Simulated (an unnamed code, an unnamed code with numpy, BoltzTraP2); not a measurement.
# Carriers in CdS (Greenockite), part 3 of 3

Aim: where do the bands of CdS (Greenockite) have their extrema, how heavy are electrons and holes, and what Seebeck coefficient follows?

unnamed code; DFT PBE, scalar-relativistic, plane waves, PAW.

So far, gap on the ground-state mesh (eV): 1.20 in steps 2, 3 and 5.

The database entry behind the starting cell differs from later determinations by our own check (about 0.35 % long), so it need not match the best structure at ambient conditions.

## Step 6: Boltzmann transport at constant relaxation time (continued)

Density of states against energy, zero at the valence-band maximum; read off at these points:

```
energy (eV)  density of states (states/eV/cell)
      -1.46                                4.43
      -1.40                                4.32
      -1.20                                6.04
      -1.12                                6.50
      -1.00                                6.10
      -0.80                                4.38
      -0.60                                2.75
      -0.40                                1.81
      -0.20                                1.13
       0.00                               0.063
       0.20                                   0
       0.40                                   0
       0.60                                   0
       0.80                                   0
       1.00                                   0
       1.20                             0.00100
       1.40                              0.0190
       1.60                               0.036
       1.80                                0.05
       2.00                               0.094
       2.20                               0.144
       2.40                               0.149
       2.60                               0.242
```

The hot, lightly doped rows show conduction by both carriers. Its onset is set by the gap, which a semilocal level does not get right.

Settings: bands on 18×18×10 points, 1433 star functions (5 a point), sums on 108×108×60; no shift of the gap.

The thermal density-of-states mass of electrons, 0.14 mₑ, agrees with 0.13 mₑ from the curvature and the valley count.

## Step 7: The same bands in BoltzTraP2

A public code on the same bands checks the own sums.

This step: DFT PBE, scalar-relativistic, plane waves, PAW; rigid bands, constant relaxation time (BoltzTraP2 26.3.1).

The run is started by

```console
$ btp2 -vv -n 2 interpolate -m 10 -e -0.1 -E 0.1 boltztrap.boltztrap
$ btp2 -vv -n 2 integrate interpolation.bt2 200:900:200
```

Numbers of over 12 decimals in the logs are rounded to 6 here.

What it wrote:

```text
[... loader messages cut ...]
INFO    │ successfully loaded a VASP calculation
INFO    │ Fermi energy: 0.269340
INFO    │ Number of independent second-order linear response tensors: 2
INFO    │ Nvalence (before BANDANA) = 52.0
INFO    │ BANDANA output
INFO    │ 21 0.097351 0.220580 True
INFO    │ 22 0.135590 0.233151 True
INFO    │ 23 0.159650 0.245926 True
INFO    │ 24 0.180859 0.247284 True
INFO    │ 25 0.186461 0.247284 True
INFO    │ 26 0.291393 0.426374 True
INFO    │ 27 0.349156 0.433629 True
INFO    │ Nvalence (after BANDANA chops off low and high lying bands) = 10.0
INFO    │ there are 222 irreducible k points in the input
INFO    │ 2220 irreducible k points have been requested
INFO    │ 24 unique rotations
INFO    │ 53280 total k points in the sphere
INFO    │ 2600 irreducible k points have been generated
INFO    │ the interpolation took 0.464 s
INFO    │ about to save the results to <dir>
INFO    │ saving the results took 0.123 s
INFO    │ successfully loaded a BT2 calculation
INFO    │ Fermi energy: 0.269340
INFO    │ sucessfully loaded interpolation.bt2
INFO    │ rebuilding the bands took 1 s
INFO    │ computing the DOS took 0.506 s
INFO    │ smoothing the DOS took 0.000814 s
INFO    │ Temperatures: [200. 400. 600. 800.]
INFO    │ Fermi level from DFT: 0.269340
INFO    │ Refined Fermi level: 0.269332
INFO    │ Intrinsic chemical potential for each T: [0.26933161 0.26933161 0.26933161 0.26933161]
INFO    │ Chemical potentials: [0.12077527 0.12109169 0.1214081  0.12172452 0.12204093 0.12235734
INFO    │  ...
INFO    │ computing the FD moments took 0.392 s
INFO    │ trace output file: interpolation.trace
INFO    │ conductivity/seebeck output file: interpolation.condtens
INFO    │ Hall coefficient output file: interpolation.halltens
INFO    │ JSON output file: interpolation.btj
```

Wall time 6.4 s (2 threads of Intel Xeon Platinum 8488C (Sapphire Rapids), shared host); peak memory 0.64 GiB.

Resolved: 1.6 or more steps of the interpolation mesh to the thermal or Fermi wavevector, and some 400 points in the thermal shell; interpolated between the rows of .condtens and .halltens to the stated doping; y agrees with x. Transport, by row, the first 40 of 48 rows:

```
T (K)  doping (cm^-3, + holes)  mu - E_VBM (eV)  S x (uV/K)  S z (uV/K)  sigma/tau x (1/(Ω m s))  sigma/tau z (1/(Ω m s))  kappa_e/tau x (W/(m K s))  kappa_e/tau z (W/(m K s))  R_H xyz, B along z (cm³/C)  resolved by the mesh
  200                 -1.00e21            2.465        -0.8        -3.2                  5.76e19                  6.41e19                    2.78e14                    2.85e14                    -0.00628                   yes
  200                 -3.00e20            1.951        -3.5       -10.9                  2.64e19                  3.04e19                    1.30e14                    1.37e14                     -0.0208                    no
  200                 -1.00e20            1.637       -18.5       -17.2                  1.08e19                  1.19e19                    6.15e13                    6.62e13                     -0.0683                    no
  200                 -3.00e19            1.426       -44.7       -20.1                  4.67e18                  5.35e18                    2.09e13                    2.14e13                      -0.201                    no
  200                 -1.00e19            1.317       -56.3       -36.2                  1.62e18                  1.93e18                    8.78e12                    9.06e12                      -0.672                    no
  200                 -1.00e18            1.217      -186.3      -187.5                  1.91e17                  2.16e17                    8.14e11                    8.18e11                       -6.43                    no
  200                  1.00e18           0.0624       523.8       542.8                  2.48e16                  1.71e16                    9.47e10                    7.54e10                        8.61                   yes
  200                  1.00e19           0.0212         328       347.3                  2.47e17                  1.72e17                    9.53e11                    7.60e11                       0.855                   yes
  200                  3.00e19         -9.00e-4       238.7       258.5                  7.33e17                  5.20e17                    2.89e12                    2.31e12                       0.283                   yes
  200                  1.00e20          -0.0317       150.9       170.6                  2.36e18                  1.79e18                    9.92e12                    8.09e12                       0.085                   yes
  200                  3.00e20          -0.0751        92.3         106                  6.68e18                  5.82e18                    3.04e13                    2.65e13                      0.0301                   yes
  200                  1.00e21          -0.1629        47.5        46.9                  2.20e19                  2.13e19                    1.02e14                    1.00e14                     0.00997                   yes
  400                 -1.00e21            2.463       -10.8        -9.6                  5.74e19                  6.16e19                    5.62e14                    5.95e14                    -0.00626                   yes
  400                 -3.00e20            1.949       -18.1       -18.7                  2.64e19                  2.92e19                    2.54e14                    2.75e14                     -0.0207                   yes
  400                 -1.00e20            1.633       -32.5       -34.3                  1.16e19                  1.25e19                    1.15e14                    1.23e14                     -0.0637                   yes
  400                 -3.00e19             1.42       -62.6       -57.7                  4.50e18                  4.86e18                    4.00e13                    4.37e13                      -0.207                    no
  400                 -1.00e19            1.308      -113.5      -110.1                  1.68e18                  1.85e18                    1.43e13                    1.57e13                      -0.629                    no
  400                 -1.00e18            1.184      -278.1      -278.2                  1.82e17                  2.01e17                    1.39e12                    1.50e12                       -6.34                    no
  400                  1.00e18           0.1631       626.4       647.1                  2.31e16                  1.89e16                    1.81e11                    1.55e11                        8.89                   yes
  400                  1.00e19           0.0828         429       449.4                  2.31e17                  1.90e17                    1.82e12                    1.56e12                        0.89                   yes
  400                  3.00e19            0.043       336.3       356.2                  6.89e17                  5.72e17                    5.46e12                    4.70e12                       0.297                   yes
  400                  1.00e20          -0.0052       239.1         257                  2.27e18                  1.94e18                    1.83e13                    1.59e13                        0.09                   yes
  400                  3.00e20           -0.061       159.8       172.4                  6.66e18                  6.07e18                    5.55e13                    4.98e13                      0.0309                   yes
  400                  1.00e21          -0.1568        89.1        93.2                  2.17e19                  2.13e19                    1.91e14                    1.88e14                     0.00965                   yes
  600                 -1.00e21             2.46       -17.6       -15.7                  5.73e19                  6.12e19                    8.38e14                    8.90e14                    -0.00626                   yes
  600                 -3.00e20            1.944       -28.9       -28.8                  2.62e19                  2.88e19                    3.75e14                    4.10e14                     -0.0209                   yes
  600                 -1.00e20            1.627       -48.4       -49.8                  1.16e19                  1.25e19                    1.64e14                    1.78e14                     -0.0634                   yes
  600                 -3.00e19             1.41       -91.3       -89.8                  4.36e18                  4.70e18                    5.61e13                    6.14e13                      -0.209                    no
  600                 -1.00e19             1.29      -155.3      -153.1                  1.61e18                  1.77e18                    1.93e13                    2.10e13                       -0.63                    no
  600                 -1.00e18            1.136      -333.4      -332.2                  1.72e17                  1.89e17                    1.92e12                    2.07e12                       -6.34                   yes
  600                  1.00e18           0.2789       685.8       701.4                  2.24e16                  2.00e16                    2.58e11                    2.32e11                         9.2                   yes
  600                  1.00e19           0.1592       487.9       503.4                  2.24e17                  2.00e17                    2.59e12                    2.33e12                        0.92                   yes
  600                  3.00e19           0.1009       394.2       409.3                  6.70e17                  6.01e17                    7.78e12                    7.02e12                       0.307                   yes
  600                  1.00e20           0.0334       293.8       307.5                  2.22e18                  2.02e18                    2.60e13                    2.37e13                      0.0927                   yes
  600                  3.00e20          -0.0378       207.3       217.9                  6.59e18                  6.19e18                    7.85e13                    7.32e13                      0.0314                   yes
  600                  1.00e21          -0.1458       124.2       129.5                  2.15e19                  2.12e19                    2.69e14                    2.64e14                     0.00964                   yes
  800                 -1.00e21            2.454       -24.1       -21.3                  5.71e19                  6.09e19                    1.12e15                    1.17e15                    -0.00629                   yes
  800                 -3.00e20            1.938       -38.7       -38.7                  2.59e19                  2.84e19                    4.91e14                    5.36e14                      -0.021                   yes
  800                 -1.00e20            1.619       -64.8         -66                  1.14e19                  1.24e19                    2.09e14                    2.27e14                     -0.0637                   yes
  800                 -3.00e19            1.396      -117.7        -117                  4.22e18                  4.55e18                    6.98e13                    7.64e13                      -0.211                   yes
```

Where its mesh resolves the carriers it lies within 2 µV/K of the own sums, in the mean over directions.

## Step 8: Summary of results

- gap: 1.200 eV, direct
- valence-band maximum: Γ
- conduction-band minimum: Γ
- electron masses (mₑ): 0.124, 0.132, 0.132
- hole masses along [100], from the top branch down (mₑ): 1.61, 0.133, 0.997
- hole masses along [001], from the top branch down (mₑ): 1.69, 1.69, 0.119
- Seebeck coefficient at 300 K, n-type 1e19 cm⁻³ (x, y, z): -86, -86, -86 µV/K
- Seebeck coefficient at 300 K, p-type 1e19 cm⁻³ (x, y, z): 386, 386, 408 µV/K

**Reading.** CdS (Greenockite) has a direct gap of 1.20 eV at this level, from Γ to Γ, with conductivity masses of 0.13 mₑ (from the curvature) for electrons and 1.3 mₑ (thermal average) for holes. The conduction valley is nearly isotropic. The valence top is 2-fold degenerate, so holes have several branches whose masses depend on direction. At 1e20 cm⁻³ and 300 K the power factor over τ is larger for holes, by a factor of 13; equal relaxation times are assumed, which favours heavy bands. BoltzTraP2 and the finer own interpolation differ by 0 µV/K in the median over 9 shared points, 1 at most. In a two-band k·p picture mₑ/m* = 1 + E_P/E_g, which gives a Kane energy of 8 eV: the mass scales with the gap, so a level that opens the gap makes the electrons heavier. Between 1e17 and 1e18 cm⁻³ the Seebeck coefficient of holes falls by 198 µV/K, the (k/e) ln 10 = 198 µV/K a decade of a non-degenerate gas. Semilocal functionals usually give gaps that are too small, and light masses that are too light along with them. Spin–orbit coupling is left out, which can shift and split bands of the heavier elements. The cell is held at the given size, where this functional leaves a pressure of 2.1 GPa; gaps, masses and elastic constants belong to that cell.

[Launcher and loader lines and one remark on files are left out of these logs.]

[Logs are printed without paths, hosts, clocks, repeated set-up lines and the standing remarks that a program may print on its own settings, such as how far it seeks lower states.]

[Hosts, paths, dates, database ids (printed as entryN), source tags and the programs' standing remarks are cut or masked in the printed files.]
